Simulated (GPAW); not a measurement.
# Quasiparticle gap of SnBi2Te4 (R-3m) in GPAW, part 2 of 2

How does a plane-wave GW calculation on SnBi2Te4 (R-3m) run from the first input to the gap?

GPAW 26.7.0; LDA and many-body steps on it, plane waves. Known limits of the many-body steps: not at the basis limit; model gap, bands may invert with spin-orbit coupling; no spin-orbit coupling.

So far. Step 3 (Bands along the symmetry lines): The gap is 0.544 eV, +0.054 eV from the run before at this level. Step 4 (Empty states on the mesh, 4×4×4 mesh, 570 bands): On this mesh the gap is 0.572 eV. The earlier step found 0.489 eV, so this mesh misses an edge.

## 5. Screening and self-energy, 4×4×4 mesh, 92 bands, screening to 30 eV

Now the one-shot GW correction: screening in the RPA, then the self-energy of the levels asked for.

This step: G0W0 on LDA, plane waves, PAW.

run.py reads:

```python
import json
import numpy as np
from gpaw.mpi import world
from gpaw.response.g0w0 import G0W0

gw = G0W0('full.gpw',
    filename='gw',
    kpts=[0, 12],
    bands=(32, 36),
    ecut=30,
    nbands=92,
    integrate_gamma='WS',
    ppa=True)
gw.calculate()
res = {mode: {k: v for k, v in r.items() if k != 'sigma_eskwn'}
       for mode, r in gw.all_results.items()}

if world.rank == 0:
    with open('result.json', 'w') as f:
        json.dump(res, f, default=lambda x: x.tolist())
```

Started as:

```
$ mpirun -n 4 gpaw python run.py
```

Numbers of over 12 decimals in the logs are rounded to 6 here.

The log of the run:

```text
Using integrator: PointIntegrator
FrequencyGridDescriptor(from 0.000+0.000j to 0.000+27.211j eV, 2 points)
Nonperiodic BCs:  [False False False]
Using integrator: PointIntegrator
FrequencyGridDescriptor(from 0.000+0.000j to 0.000+27.211j eV, 2 points)
Nonperiodic BCs:  [False False False]
  ___  _ _ _
 |   || | | |
 | | || | | |
 |__ ||_____|
 |___|

BZ k-points: Symmetries present (total): 12

  [... matrices ...]
64 k-points: 4 x 4 x 4 Monkhorst-Pack grid + [1/8,1/8,1/8]
13 k-points in the irreducible part of the Brillouin zone
       k-points in crystal coordinates                weights
   0:     0.00000000    0.00000000    0.00000000          1/64
   1:     0.25000000    0.00000000   -0.25000000          6/64
   2:     0.25000000    0.00000000    0.00000000          6/64
   3:     0.25000000    0.25000000   -0.25000000          6/64
   4:     0.25000000    0.25000000    0.00000000          6/64
   5:     0.25000000    0.25000000    0.25000000          2/64
   6:     0.50000000    0.00000000    0.00000000          3/64
   7:     0.50000000    0.25000000   -0.25000000          6/64
   8:     0.50000000    0.25000000    0.00000000         12/64
   9:     0.50000000    0.25000000    0.25000000          6/64
          ...
  12:     0.50000000    0.50000000    0.50000000          1/64

Distributing spins, k-points and bands (1 x 2 x 4) over 4 processes
Number of blocks: 1

Quasi particle states:
k-points (IBZ indices): [0, 12]
Band range: (32, 36)
  [... matrices ...]
Computational parameters:
Plane wave cut-off: 30 eV
Number of bands: 92
Coulomb cutoff: None
Broadening: 0.1 eV

fxc modes: GW
Kernel: RPA
Using Godby-Needs plasmon-pole approximation:
  Fitting energy: i*E0, E0 = 1.000 Hartree
Summing all q:

Calculating screened Coulomb potential
No Coulomb truncation
FrequencyGridDescriptor(from 0.000+0.000j to 0.000+27.211j eV, 2 points)
Removing empty qpoint cache files...

Calculating chi0 body with:
    Ground state adapter containing:
    Number of spins: 1
    Number of kpoints: 64
    Number of irreducible kpoints: 13
    Number of completely occupied states: 34
    Number of partially occupied states: 34
    Occupied states memory: 193.640625 M / cpu

    Linear response parametrization:
    q_c: [0.0, 0.0, 0.0]
    Number of frequency points: 2
    Planewave cutoff: 30.0
    Number of bands: 92
    Number of planewaves: 73
    Broadening (eta): 1e-06
    comm.size: 4
    kncomm.size: 4
    blockcomm.size: 1

    Memory estimate of potentially large arrays:
        chi0_wGG: 0.162628 M / cpu
Integrating chi0 body.

Symmetries of q_c:
    Direct symmetries (Uq -> q): 12
    Indirect symmetries (TUq -> q): 0
In total 12 allowed symmetries.

  [... matrices ...]
13 groups of equivalent kpoints. 79.6875% reduction.

Integral kind: response function
Integrating chi0 head and wings.

Symmetries of q_c:
    Direct symmetries (Uq -> q): 12
    Indirect symmetries (TUq -> q): 0
In total 12 allowed symmetries.

  [... matrices ...]
13 groups of equivalent kpoints. 79.6875% reduction.

Integral kind: response function wings

Calculating chi0 body with:
    Ground state adapter containing:
    Number of spins: 1
    Number of kpoints: 64
    Number of irreducible kpoints: 13
    Number of completely occupied states: 34
    Number of partially occupied states: 34
    Occupied states memory: 193.640625 M / cpu

    Linear response parametrization:
[... the further q-points ...]

Results:
f:      Occupation numbers
eps:     KS-eigenvalues [eV]
vxc:     KS vxc [eV]
exx:     Exact exchange [eV]
sigma:   Self-energies [eV]
dsigma:  Self-energy derivatives
Z:       Renormalization factors
qp:      QP-energies [eV]

k-point 0 (0): (0.000, 0.000, 0.000)                GW
band       f     eps     vxc     exx   sigma  dsigma       Z      qp
                                                                   GW
  32   1.000   4.181 -14.319 -14.016   0.931  -0.262   0.793   5.159
  33   1.000   4.548 -14.366 -14.866   1.590  -0.275   0.784   5.404
  34   0.000   5.443 -12.762  -9.470  -2.018  -0.259   0.794   6.454
  35   0.000   5.965 -13.117  -9.764  -1.989  -0.264   0.791   7.044

k-point 1 (12): (0.500, 0.500, 0.500)                GW
band       f     eps     vxc     exx   sigma  dsigma       Z      qp
                                                                   GW
  32   1.000   3.983 -14.099 -15.309   2.081  -0.283   0.779   4.662
  33   1.000   4.730 -14.374 -14.594   1.364  -0.273   0.786   5.628
  34   0.000   5.301 -12.755  -9.425  -2.052  -0.254   0.797   6.320
  35   0.000   5.813 -12.951  -9.668  -1.955  -0.262   0.792   6.866
```

The job ended after 22 min (4 MPI ranks of Arm Neoverse V2, shared host; peak memory 16 GiB).

This step gave:

| Quantity | Value |
| --- | --- |
| G0W0 gap on the points computed | 0.6919 eV |
| least direct G0W0 gap on the computed points | 0.6919 eV |
| Z at the valence top | 0.7857 |
| Z at the conduction bottom | 0.7973 |
| starting gap on the mesh | 0.5718 eV |
| k of the valence top | 0.5, 0.5, 0.5 |
| k of the conduction bottom | 0.5, 0.5, 0.5 |

The gap on the mesh goes from 0.57 eV to 0.69 eV, a correction of +0.12 eV. The start differs from the 0.49 eV found before because the two sample other k points.

Limits: finite bands, cutoff and mesh; model gap, bands may invert with spin-orbit coupling; no spin-orbit coupling. v1 is the top filled band, c1 the lowest empty one. Levels before and after the correction, in eV, zero at the valence-band top of each column:

```csv
,conduction bottom,valence top
Kohn-Sham,0.57,0.00
G0W0,0.69,0.00
```

```csv
,level,energy (eV)
Kohn-Sham,(0.5 0.5 0.5) v2,-0.746
Kohn-Sham,(0.5 0.5 0.5) v1,0.000
Kohn-Sham,(0.5 0.5 0.5) c1,0.572
Kohn-Sham,(0.5 0.5 0.5) c2,1.084
G0W0,(0.5 0.5 0.5) v2,-0.966
G0W0,(0.5 0.5 0.5) v1,0.000
G0W0,(0.5 0.5 0.5) c1,0.692
G0W0,(0.5 0.5 0.5) c2,1.237
```

## 6. Where the time went

Times are wall times on 4 MPI ranks of Arm Neoverse V2, shared host, good to a factor of about two.

```csv
step,time,share,memory (GiB)
ground state,4 min,9 %,3.5
bands along the symmetry lines,5.6 min,13 %,3.4
empty states on the mesh,12 min,28 %,12
screening and self-energy,22 min,50 %,16
```

## 7. Outcome

```yaml
lda_gap: 0.49 eV, indirect
g0w0_gap_on_the_mesh: 0.69 eV
g0w0_gap_over_the_zone_rigid_shift: 0.61 eV
gw_settings: 4×4×4 mesh, 92 bands, screening to 30 eV, Godby-Needs plasmon pole
known_limits: not at the basis limit; model gap, bands may invert with spin-orbit coupling; no spin-orbit coupling
```

In words: G0W0 moves the gap on the mesh from 0.57 eV to 0.69 eV (+0.12 eV), with Z of 0.79 and 0.80 at the edges. The mesh misses the band edges by 0.08 eV in all; a rigid shift gives 0.61 eV for the zone. Only 2 of the mesh's irreducible points were corrected, so a valley elsewhere could overtake. The dearest step here is «screening and self-energy». Bands and cutoff are finite, so the gap is not at the basis limit. The miss can reach some tenths of an eV and take either sign; the mesh is an error of its own. These stock PAW sets were not made for GW; the filled d or f shell of Te lies in the frozen core, which bears on start and correction. In the G0W0 run levels were corrected at 2 k points alone, so a gap called «on the mesh» is the least over those, and an edge elsewhere would be missed. A denser mesh or path gives a starting gap of 0.49 eV: the GW mesh misses a band edge, so its gaps are not the fundamental one. Mesh or cutoff lie under what a gap needs, so these runs test behaviour and cost; their gaps are not to be quoted. Where an edge is built on 6p states of lead, bismuth or thallium, scalar-relativistic gaps usually stand too wide, by a few tenths to over one eV. With atoms this heavy and so narrow a gap, spin-orbit coupling can invert the bands. These scalar-relativistic gaps are then model values, not to be set against experiment, and a spin-orbit change taken from DFT can't simply be added.

[Paths, hosts, dates, memory and timing lines, banners, echoed tables and standing remarks are left out of the program output.]

[Logs are printed without paths, hosts, clocks, repeated set-up lines and the standing remarks that a program may print on its own settings, such as how far it seeks lower states.]

[Runs of the session that timed out or met a known fault of the program may be left out.]

[Hosts, paths, dates, database ids (printed as entryN), source tags and the programs' standing remarks are cut or masked in the printed files.]
